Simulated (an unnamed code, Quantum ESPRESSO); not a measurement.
## CeS: heat capacity C_V against temperature, fitted and tested on a withheld row

System: CeS, 1 Ce and 1 S in the cell, space group Fm-3m. Cell as run: a = 4.097, b = 4.097, c = 4.097 Å, angles 60.0, 60.0, 60.0°, 2 atoms.

Method: DFT PBEsol, scalar-relativistic, plane waves, PseudoDojo norm-conserving, 4f in core pseudopotentials (Quantum ESPRESSO 7.5). Settings shared by all rows: cutoff 40 Ry, 12×12×12 k-mesh, Marzari-Vanderbilt occupations, smearing width 0.02 Ry, 4×4×4 q-mesh, acoustic sum rule “crystal”, DOS mesh 13×13×13. The files freeze the 4f shell of Ce into the core, so its moment is left out. λ is 0.55 by Gaussian broadening on the dense mesh and 0.56 by the unnamed code's sums without a broadening; neither is converged in the meshes. These are harmonic frequencies at zero temperature: anharmonic shifts and linewidths and thermal expansion are left out. Spin-orbit coupling is left out, which can matter for the heavy elements here. The runs are without spin polarisation, although the cell has an odd electron count or an open d or f shell, so a magnetic state was not tested. The cutoff lies under the value recommended for these files.

Harmonic thermodynamic functions per atom, summed over the density of states scaled to three modes an atom; melting is ignored.

The table, with one value held back:

```tsv
temperature (K)	heat capacity C_V (J/mol-atom/K)
0	0.00
50	7.81
100	15.09
200	21.35
300	23.21
400	?
500	24.29
600	24.48
700	24.60
800	24.68
900	24.74
1000	24.78
```

**Question.** Choose a law, fit it, and give the withheld heat capacity C_V (temperature = 400 K).

**Law.** At high temperature the harmonic heat capacity approaches 3R as C_V = 3R (1 − Θ²/20T² + b/T⁴), a parabola in 1/T², with Θ the second-moment Debye temperature. Only rows above 0.85 × 3R are used. In symbols, C_V = c0 + c1 w + c2 w², w = 10⁴/T², with heat capacity C_V in J/mol-atom/K.

**Fit.** Least squares on 8 rows gives c0 = 24.9388, c1 = -16.5639 and c2 = 8.8413.

```tsv
temperature (K)	w	computed	fit	computed − fit
200	0.25	21.35	21.350	0.000
300	0.11111	23.21	23.208	0.002
500	0.04	24.29	24.290	0.000
600	0.027778	24.48	24.486	-0.006
700	0.020408	24.60	24.604	-0.004
800	0.015625	24.68	24.682	-0.002
900	0.012346	24.74	24.736	0.004
1000	0.01	24.78	24.774	0.006
```

The intercept, 24.94, stands against 3R = 24.94 J/(mol K). From the linear term, Θ = √(−20 × 10⁴ c1 / c0) = 364 K.

**Prediction.** At temperature = 400 K, w = 0.0625, so the law predicts 23.938 J/mol-atom/K. The computed value is 23.94 J/mol-atom/K, within one unit of its last digit of the prediction. The row lies between fitted rows, so this is an interpolation. The miss is of the size of the rounding of the printed values.

Wall times in the study that this comes from, which may hold more runs than are used here (PBEsol, CeS, 2 atoms, k-mesh 12×12×12, cutoff 40 Ry, q-mesh 4×4×4), on shared hosts:

| program | run | hardware | wall time |
| --- | --- | --- | --- |
| Quantum ESPRESSO's ph.x | phonons by linear response | 4 MPI ranks of Arm Neoverse V1 | 42 min |
| Quantum ESPRESSO's matdyn.x | phonon density of states, Eliashberg function | 1 thread of Arm Neoverse V1 | 31 s |

Each time is that of one step. Some steps read the files of earlier runs, which need not all be listed here.

[Host names and launcher messages were left out of these logs when they were recorded.]

[Logs are printed without paths, hosts, clocks, repeated set-up lines and the standing remarks that a program may print on its own settings, such as how far it seeks lower states.]

[Hosts, paths, dates, database ids (printed as entryN), source tags and the programs' standing remarks are cut or masked in the printed files.]
